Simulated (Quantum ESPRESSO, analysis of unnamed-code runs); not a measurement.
## Vibrations at Be_Ga in GaP (F-43m) from displaced atoms (Quantum ESPRESSO)

Aim: the highest vibrational modes at Be_Ga in GaP (F-43m), charge −1, from forces under small displacements. Model: a cell of 54 host atoms with 1 Ga taken out and 1 Be put in.

Method: Quantum ESPRESSO plane-wave DFT, PBE, GBRV 1.5 PBE potentials; relaxation and finite-displacement force constants of a defect supercell, in Quantum ESPRESSO 7.5.

## (1) The structure

The cell holds 54 atoms: 26 Ga, 27 P and 1 Be. Its edges and angles: a = 11.657 Å, b = 11.657 Å, c = 11.657 Å, α = 60.0°, β = 60.0°, γ = 60.0°. It derives from GaP. Nearest the centre at fractional (0.667, 0.333, 0.667): Be47 at 0.02 Å, P28 at 2.37 Å, P24 at 2.40 Å, P22 at 2.40 Å, P40 at 2.40 Å, Ga9 at 3.86 Å, Ga35 at 3.86 Å, Ga25 at 3.87 Å. The cell carries charge −1.

The host's cell was relaxed beforehand at this level; the supercell's shortest repeat is 11.7 Å, and it is sampled at the zone centre.

## (2) Relaxation

Harmonic modes want a structure without forces; the start is slightly displaced and has no symmetry.

File pw.in:

```
&CONTROL
  calculation = 'relax'
  prefix = 'pwscf'
  outdir = './tmp'
  pseudo_dir = './pseudo'
  tprnfor = .true.
  disk_io = 'low'
  nstep = 90
  forc_conv_thr = 0.00047
  etot_conv_thr = 0.0001
/
&SYSTEM
  ibrav = 0
  A = 11.65666305
  nat = 54
  ntyp = 3
  ecutwfc = 45
  ecutrho = 360
  nbnd = 325
  occupations = 'smearing'
  smearing = 'fd'
  degauss = 0.00073499
  tot_charge = -1
  nosym = .true.
/
&ELECTRONS
  conv_thr = 5d-08
  electron_maxstep = 100
  mixing_beta = 0.5
/
&IONS
  ion_dynamics = 'bfgs'
/
ATOMIC_SPECIES
Ga    69.7230 ga_pbe_v1.4.uspp.F.UPF
P     30.9738 p_pbe_v1.5.uspp.F.UPF
Be     9.0122 be_pbe_v1.4.uspp.F.UPF
CELL_PARAMETERS alat
   0.0000000000    0.7071067812    0.7071067812
   0.7071067812    0.0000000000    0.7071067812
   0.7071067812    0.7071067812    0.0000000000
ATOMIC_POSITIONS alat
Ga     0.0000015830    0.0003844310   -0.0003527654
P      0.3524073613    0.3529683122    0.3522773223
Ga     0.2357796542    0.2374268731   -0.0006333800
P      0.5884572129    0.5898859884    0.3540126391
Ga     0.4715401697    0.4702071781   -0.0000376418
P      0.8258526398    0.8232281523    0.3529645225
Ga     0.2332557334   -0.0016594000    0.2333322832
P      0.5889531316    0.3519224181    0.5896047187
Ga     0.4716062309    0.2354617143    0.2324636495
P      0.8242647118    0.5891932391    0.5894014590
Ga     0.7051377754    0.4707897394    0.2344430848
P      1.0596193457    0.8263230945    0.5882165011
Ga     0.4713626713    0.0011380485    0.4706535334
P      0.8248141713    0.3536955378    0.8250399869
Ga     0.7055303577    0.2358002390    0.4731530788
P      1.0586692786    0.5903615198    0.8251114982
Ga     0.9419835861    0.4739786921    0.4723854101
P      1.2948191660    0.8250538002    0.8257000057
Ga    -0.0002429282    0.2365810414    0.2356166647
P      0.3544120165    0.5911067673    0.5883861969
Ga     0.2359636627    0.4708083284    0.2358660316
P      0.5877279481    0.8242124558    0.5890031825
Ga     0.4725610660    0.7085804731    0.2339991214
P      0.8239353515    1.0614926185    0.5866917700
Ga     0.2351062452    0.2355770699    0.4730220699
P      0.5901427881    0.5888345870    0.8244836214
Ga     0.4710825649    0.4733650253    0.4708537307
P      0.8245671301    0.8254116292    0.8248025018
Ga     0.7068529123    0.7056731799    0.4713896948
P      1.0600893636    1.0621607656    0.8257983172
Ga     0.4713734524    0.2365623449    0.7066694310
P      0.8263118062    0.5892487027    1.0614108785
Ga     0.7054456369    0.4718506348    0.7049343703
P      1.0580410745    0.8245661051    1.0595021290
Ga     0.9430201476    0.7099953737    0.7060365051
P      1.2955595305    1.0609244892    1.0612945900
Ga    -0.0002270024    0.4711395260    0.4723084625
P      0.3542224169    0.8236277590    0.8248560194
Ga     0.2357476681    0.7057498517    0.4717388863
P      0.5881516174    1.0619110444    0.8252059402
Ga     0.4715194419    0.9420484958    0.4712518916
P      0.8223871761    1.2949065170    0.8254248200
Ga     0.2329631827    0.4724939516    0.7048598734
P      0.5902294355    0.8238699108    1.0616625913
Ga     0.4715730311    0.7051291548    0.7087142079
P      0.8268131256    1.0605754928    1.0603076915
Be     0.7069010615    0.9415541983    0.7085204620
P      1.0599615688    1.2962965594    1.0596393439
Ga     0.4705988789    0.4697603215    0.9444266606
P      0.8247596288    0.8262008764    1.2963795785
Ga     0.7062132104    0.7066863968    0.9420881263
P      1.0606704137    1.0601772718    1.2959764876
Ga     0.9410350673    0.9417707780    0.9449375120
P      1.2954986774    1.2950060056    1.2967965096
K_POINTS gamma
```

Launch:

```sh
OMP_NUM_THREADS=1 mpirun -n 4 pw.x -in pw.in > pw.out
```

What it wrote:

```text
[shortened: banners, details of potentials and solvers, and blank lines are left out]
     gamma-point specific algorithms are used
     one sub-group per band group will be used
     scalapack distributed-memory algorithm (size of sub-group:  2*  2 procs)
     bravais-lattice index     =            0
     lattice parameter (alat)  =      22.0279  a.u.
     unit-cell volume          =    7557.9555 (a.u.)^3
     number of atoms/cell      =           54
     number of atomic types    =            3
     number of electrons       =       634.00
     number of Kohn-Sham states=          325
     kinetic-energy cutoff     =      45.0000  Ry
     charge density cutoff     =     360.0000  Ry
     scf convergence threshold =      5.0E-08
     mixing beta               =       0.5000
     number of iterations used =            8  plain     mixing
     energy convergence thresh.=      1.0E-04
     force convergence thresh. =      4.7E-04
     Exchange-correlation=  SLA  PW   PBX  PBC
                           (   1   4   3   4   0   0   0)
     nstep                     =           90
     crystal axes: (cart. coord. in units of alat)
               a(1) = (   0.000000   0.707107   0.707107 )
               a(2) = (   0.707107   0.000000   0.707107 )
               a(3) = (   0.707107   0.707107   0.000000 )
     PseudoPot. # 1 for Ga read from file:
     ga_pbe_v1.4.uspp.F.UPF
     Pseudo is Ultrasoft + core correction, Zval = 19.0
[...]
PseudoPot. # 2 for P  read from file:
     p_pbe_v1.5.uspp.F.UPF
     Pseudo is Ultrasoft + core correction, Zval =  5.0
[...]
PseudoPot. # 3 for Be read from file:
     be_pbe_v1.4.uspp.F.UPF
     Pseudo is Ultrasoft, Zval =  4.0
[...]
atomic species   valence    mass     pseudopotential
     Ga               19.00    69.72300     Ga( 1.00)
     P                 5.00    30.97380     P ( 1.00)
     Be                4.00     9.01220     Be( 1.00)
     No symmetry found
     site n.     atom                  positions (alat units)
         1        Ga     tau(   1) = (   0.0000016   0.0003844  -0.0003528  )
         2        P      tau(   2) = (   0.3524074   0.3529683   0.3522773  )
         3        Ga     tau(   3) = (   0.2357797   0.2374269  -0.0006334  )
         4        P      tau(   4) = (   0.5884572   0.5898860   0.3540126  )
[...]
number of k points=     1  Fermi-Dirac smearing, width (Ry)=  0.0007
                       cart. coord. in units 2pi/alat
        k(    1) = (   0.0000000   0.0000000   0.0000000), wk =   2.0000000
     Dense  grid:   435796 G-vectors     FFT dimensions: ( 135, 135, 135)
     Smooth grid:   154182 G-vectors     FFT dimensions: (  96,  96,  96)
     starting charge     606.9955, renormalised to     634.0000
     Self-consistent Calculation
     iteration #  1     ecut=    45.00 Ry     beta= 0.50
     total energy              =  -11141.55626557 Ry
     estimated scf accuracy    <     201.81528447 Ry
     iteration #  2     ecut=    45.00 Ry     beta= 0.50
     total energy              =  -11239.75581458 Ry
     estimated scf accuracy    <      72.97462110 Ry
     iteration #  3     ecut=    45.00 Ry     beta= 0.50
     total energy              =  -11246.23671238 Ry
     estimated scf accuracy    <       7.48671186 Ry
[...]
c_bands:  1 eigenvalues not converged
[...]
estimated scf accuracy    <       0.00001017 Ry
[... 111 further cycles ...]
     iteration #  5     ecut=    45.00 Ry     beta= 0.50
     total energy              =  -11246.26982367 Ry
     estimated scf accuracy    <          9.6E-09 Ry
     iteration #  6     ecut=    45.00 Ry     beta= 0.50
     total energy              =  -11246.26982367 Ry
     estimated scf accuracy    <          2.8E-09 Ry
     iteration #  7     ecut=    45.00 Ry     beta= 0.50
     End of self-consistent calculation
          k = 0.0000 0.0000 0.0000 ( 19259 PWs)   bands (ev):
   -91.9879 -86.8185 -86.8185 -86.8183 -86.8183 -86.8179 -86.8178 -86.8176
   -86.8176 -86.8175 -86.8174 -86.8173 -86.8172 -86.8171 -86.8170 -86.8170
   -86.8168 -86.8162 -86.8160 -86.8157 -86.8156 -86.8155 -86.8154 -86.8153
   -86.8153 -86.8152 -86.8151 -86.8150 -86.8150 -86.8149 -86.8148 -86.7968
[...]
the Fermi energy is     8.4368 ev
!    total energy              =  -11246.26982367 Ry
     estimated scf accuracy    <          1.9E-10 Ry
     smearing contrib. (-TS)   =       0.00000000 Ry
     internal energy E=F+TS    =  -11246.26982367 Ry
     The total energy is F=E-TS. E is the sum of the following terms:
     one-electron contribution =  -10490.82187022 Ry
     hartree contribution      =    5455.87047579 Ry
     xc contribution           =   -1428.66035779 Ry
     ewald contribution        =   -4782.65807144 Ry
     convergence has been achieved in   7 iterations
     Forces acting on atoms (cartesian axes, Ry/au):
     atom    1 type  1   force =     0.00019068   -0.00004461   -0.00010677
     atom    2 type  2   force =     0.00001145    0.00051576    0.00004922
     atom    3 type  1   force =    -0.00015070    0.00012045   -0.00002112
     atom    4 type  2   force =    -0.00047996   -0.00002662    0.00022967
[...]
Total force =     0.001952     Total SCF correction =     0.000131
     Energy error            =      1.5E-05 Ry
     Gradient error          =      5.3E-04 Ry/Bohr
     number of scf cycles    =  15
     number of bfgs steps    =  14
     energy             old  =  -11246.2698084319 Ry
     energy             new  =  -11246.2698236715 Ry
     CASE: energy            _new < energy            _old
     new trust radius        =       0.0032718223 bohr
     new conv_thr            =       0.0000000005 Ry
ATOMIC_POSITIONS (alat)
Ga              -0.0006817362       -0.0003109975       -0.0002070051
P                0.3531275087        0.3528702277        0.3532043761
Ga               0.2358203491        0.2355543210       -0.0001319910
P                0.5892547789        0.5893107184        0.3532383433
[...]
Self-consistent Calculation
     iteration #  1     ecut=    45.00 Ry     beta= 0.50
     total energy              =  -11246.26982998 Ry
     estimated scf accuracy    <       0.00000619 Ry
     iteration #  2     ecut=    45.00 Ry     beta= 0.50
     total energy              =  -11246.26983075 Ry
     estimated scf accuracy    <       0.00000365 Ry
     iteration #  3     ecut=    45.00 Ry     beta= 0.50
     total energy              =  -11246.26983151 Ry
     estimated scf accuracy    <       0.00000049 Ry
[...]
estimated scf accuracy    <       0.00000007 Ry
     iteration #  5     ecut=    45.00 Ry     beta= 0.50
     total energy              =  -11246.26983161 Ry
     estimated scf accuracy    <          7.0E-09 Ry
     iteration #  6     ecut=    45.00 Ry     beta= 0.50
     total energy              =  -11246.26983161 Ry
     estimated scf accuracy    <          2.6E-09 Ry
     iteration #  7     ecut=    45.00 Ry     beta= 0.50
     End of self-consistent calculation
          k = 0.0000 0.0000 0.0000 ( 19259 PWs)   bands (ev):
   -91.9870 -86.8189 -86.8189 -86.8186 -86.8185 -86.8185 -86.8183 -86.8178
   -86.8177 -86.8176 -86.8175 -86.8175 -86.8174 -86.8173 -86.8173 -86.8172
   -86.8172 -86.8166 -86.8163 -86.8162 -86.8161 -86.8158 -86.8158 -86.8152
   -86.8151 -86.8151 -86.8149 -86.8149 -86.8148 -86.8148 -86.8148 -86.7968
[...]
the Fermi energy is     8.4369 ev
!    total energy              =  -11246.26983161 Ry
     estimated scf accuracy    <          1.4E-10 Ry
     smearing contrib. (-TS)   =       0.00000000 Ry
     internal energy E=F+TS    =  -11246.26983161 Ry
     The total energy is F=E-TS. E is the sum of the following terms:
     one-electron contribution =  -10490.89811525 Ry
     hartree contribution      =    5455.90796817 Ry
     xc contribution           =   -1428.66047282 Ry
     ewald contribution        =   -4782.61921171 Ry
     convergence has been achieved in   7 iterations
     Forces acting on atoms (cartesian axes, Ry/au):
     atom    1 type  1   force =     0.00026540   -0.00002496    0.00002855
     atom    2 type  2   force =     0.00002940    0.00025426    0.00005209
     atom    3 type  1   force =    -0.00003364    0.00017219   -0.00003324
     atom    4 type  2   force =    -0.00011662   -0.00004616    0.00027244
[...]
Total force =     0.001730     Total SCF correction =     0.000113
     Energy error            =      7.9E-06 Ry
     Gradient error          =      4.5E-04 Ry/Bohr
     bfgs converged in  16 scf cycles and  15 bfgs steps
     (criteria: energy <  1.0E-04 Ry, force <  4.7E-04 Ry/Bohr)
     End of BFGS Geometry Optimization
     Final energy             =  -11246.2698316108 Ry
Begin final coordinates
ATOMIC_POSITIONS (alat)
Ga              -0.0006817362       -0.0003109975       -0.0002070051
P                0.3531275087        0.3528702277        0.3532043761
Ga               0.2358203491        0.2355543210       -0.0001319910
P                0.5892547789        0.5893107184        0.3532383433
[...]
End final coordinates
   JOB DONE.
```

Run time: 27 min. Hardware: 4 MPI ranks of Arm Neoverse V1, shared host; peak memory 2.6 GiB; 1.8 h of CPU time.

Relaxation path:

```csv
step,energy less that of the first step (eV)
0,0.0000
1,-0.1955
2,-0.3427
3,-0.4793
4,-0.5479
5,-0.5614
6,-0.5765
7,-0.5791
8,-0.5795
9,-0.5800
10,-0.5805
11,-0.5808
12,-0.5810
13,-0.5812
14,-0.5814
15,-0.5815
```

The atoms that moved most (Å):

```csv
atom,dx,dy,dz,length
P24,-0.077,-0.094,0.109,0.164
P40,0.089,-0.098,-0.089,0.159
P22,0.094,0.088,0.084,0.154
P28,-0.084,0.078,-0.081,0.140
Ga45,0.027,0.053,-0.046,0.075
Ga29,-0.028,0.050,0.031,0.066
Ga53,-0.020,-0.012,-0.059,0.064
Ga51,0.032,0.038,-0.026,0.056
```

First to last step the energy falls by 0.581 eV; the largest move, 0.16 Å, is that of P24.

## (3) Displaced atoms

Forces at +u and −u give one row of force constants by a central difference; the threshold is tighter, since small differences of forces are read.

5 atoms, the light atom and those nearest to it (P22, P24, P28, P40 and Be47) are moved by ±0.015 Å along x, y and z, one at a time: 30 runs. The first:

File pw.in:

```
&CONTROL
  calculation = 'scf'
  prefix = 'pwscf'
  outdir = './tmp'
  pseudo_dir = './pseudo'
  tprnfor = .true.
  disk_io = 'low'
/
&SYSTEM
  ibrav = 0
  A = 11.65666305
  nat = 54
  ntyp = 3
  ecutwfc = 45
  ecutrho = 360
  nbnd = 325
  occupations = 'smearing'
  smearing = 'fd'
  degauss = 0.00073499
  tot_charge = -1
  nosym = .true.
/
&ELECTRONS
  conv_thr = 1d-09
  electron_maxstep = 100
  mixing_beta = 0.5
  startingpot = 'file'
  startingwfc = 'file'
/
ATOMIC_SPECIES
Ga    69.7230 ga_pbe_v1.4.uspp.F.UPF
P     30.9738 p_pbe_v1.5.uspp.F.UPF
Be     9.0122 be_pbe_v1.4.uspp.F.UPF
CELL_PARAMETERS alat
   0.0000000000    0.7071067812    0.7071067812
   0.7071067812    0.0000000000    0.7071067812
   0.7071067812    0.7071067812    0.0000000000
ATOMIC_POSITIONS alat
Ga    -0.0006817362   -0.0003109975   -0.0002070051
P      0.3531275087    0.3528702277    0.3532043761
[... 19 atom lines left out ...]
P      0.5971166648    0.8317869085    0.5962015766
[... 1 atom line left out ...]
P      0.8172975022    1.0534204871    0.5960676225
[... 3 atom lines left out ...]
P      0.8173756102    0.8320940250    0.8178474250
[... 11 atom lines left out ...]
P      0.5957804291    1.0534885093    0.8175991664
[... 2 atom lines left out ...]
Ga     0.2320513798    0.4683467481    0.7047372836
[... 3 atom lines left out ...]
Be     0.7065556477    0.9427249328    0.7069079422
[... 6 atom lines left out ...]
P      1.2958903761    1.2959510050    1.2961634389
K_POINTS gamma
```

What it wrote:

```text
[shortened: banners, details of potentials and solvers, and blank lines are left out]
[banner, memory and clock lines left out]
     gamma-point specific algorithms are used
     one sub-group per band group will be used
     bravais-lattice index     =            0
     lattice parameter (alat)  =      22.0279  a.u.
     unit-cell volume          =    7557.9555 (a.u.)^3
     number of atoms/cell      =           54
     number of atomic types    =            3
     number of electrons       =       634.00
     number of Kohn-Sham states=          325
     kinetic-energy cutoff     =      45.0000  Ry
     charge density cutoff     =     360.0000  Ry
     scf convergence threshold =      1.0E-09
     mixing beta               =       0.5000
     number of iterations used =            8  plain     mixing
     Exchange-correlation=  SLA  PW   PBX  PBC
                           (   1   4   3   4   0   0   0)
     crystal axes: (cart. coord. in units of alat)
[...]
The initial density is read from file :
     ./tmp/pwscf.save/charge-density
     Self-consistent Calculation
     iteration #  1     ecut=    45.00 Ry     beta= 0.50
     total energy              =  -11246.26729774 Ry
     estimated scf accuracy    <       0.00693572 Ry
     iteration #  2     ecut=    45.00 Ry     beta= 0.50
[...]
total energy              =  -11246.26974779 Ry
     estimated scf accuracy    <          1.8E-09 Ry
     iteration # 10     ecut=    45.00 Ry     beta= 0.50
[...]
k = 0.0000 0.0000 0.0000 ( 19259 PWs)   bands (ev):
   -91.9754 -86.8192 -86.8192 -86.8189 -86.8187 -86.8181 -86.8181 -86.8180
[...]
the Fermi energy is     8.4359 ev
!    total energy              =  -11246.26974779 Ry
     estimated scf accuracy    <          2.1E-10 Ry
[...]
convergence has been achieved in  10 iterations
     Forces acting on atoms (cartesian axes, Ry/au):
     atom    1 type  1   force =     0.00022247   -0.00002237    0.00005068
[...]
Total force =     0.007293     Total SCF correction =     0.000104
```

Wall time 1.8 min (4 MPI ranks); peak memory 2.4 GiB.

Force on Be47 when it is itself moved (eV/Å):

```csv
move,Fx,Fy,Fz
−x,0.1084,-0.0042,0.0008
+x,-0.1064,-0.0042,0.0012
−y,0.0010,0.1032,0.0011
+y,0.0010,-0.1116,0.0010
−z,0.0008,-0.0042,0.1085
+z,0.0012,-0.0042,-0.1064
```

The 30 runs took 52 min together.

## (4) The modes

The force constants among the moved atoms are symmetrised, corrected on the diagonal by the sum over all atoms, weighted by the masses and diagonalised.

Frequencies (cm⁻¹): 230, 230, 230, 297, 297, 297, 312, 318, 318, 318, 320, 320, 494, 494, 495.

The highest, neighbours within 1.3 cm⁻¹ together:

```csv
mode (cm⁻¹),modes,mostly on,share
494,3,Be47,0.85
320,2,4 P atoms,1.00
318,3,4 P atoms,1.00
312,1,4 P atoms,1.00
297,3,4 P atoms,1.00
```

## (5) Outcome

- atoms displaced: 5
- highest modes: 494 (3 modes), 320 (2 modes), 318 (3 modes), 312 cm⁻¹
- highest mode lies on: Be47, share 0.85

The highest mode lies at 494 cm⁻¹, with a share of 0.85 on Be47. In the relaxed cell the nearest neighbours of Be47 are P40 at 2.24 Å, P24 at 2.24 Å and P22 at 2.24 Å. The host's spectrum isn't part of this session; modes inside it are discrete here only because the other atoms are held. The runs told in this session's steps took 79 min of wall time together, on 4 MPI ranks. Limits: harmonic modes at zero temperature, one cell at the zone centre, and PBE's own bond lengths, which move frequencies by a few per cent; hydrogen in a bridge or a short hydrogen bond is strongly anharmonic, and modes on the outer displaced atoms depend on the cut.

[Logs are printed without paths, hosts, clocks, repeated set-up lines and the standing remarks that a program may print on its own settings, such as how far it seeks lower states.]

[Hosts, paths, dates, database ids (printed as entryN), source tags and the programs' standing remarks are cut or masked in the printed files.]
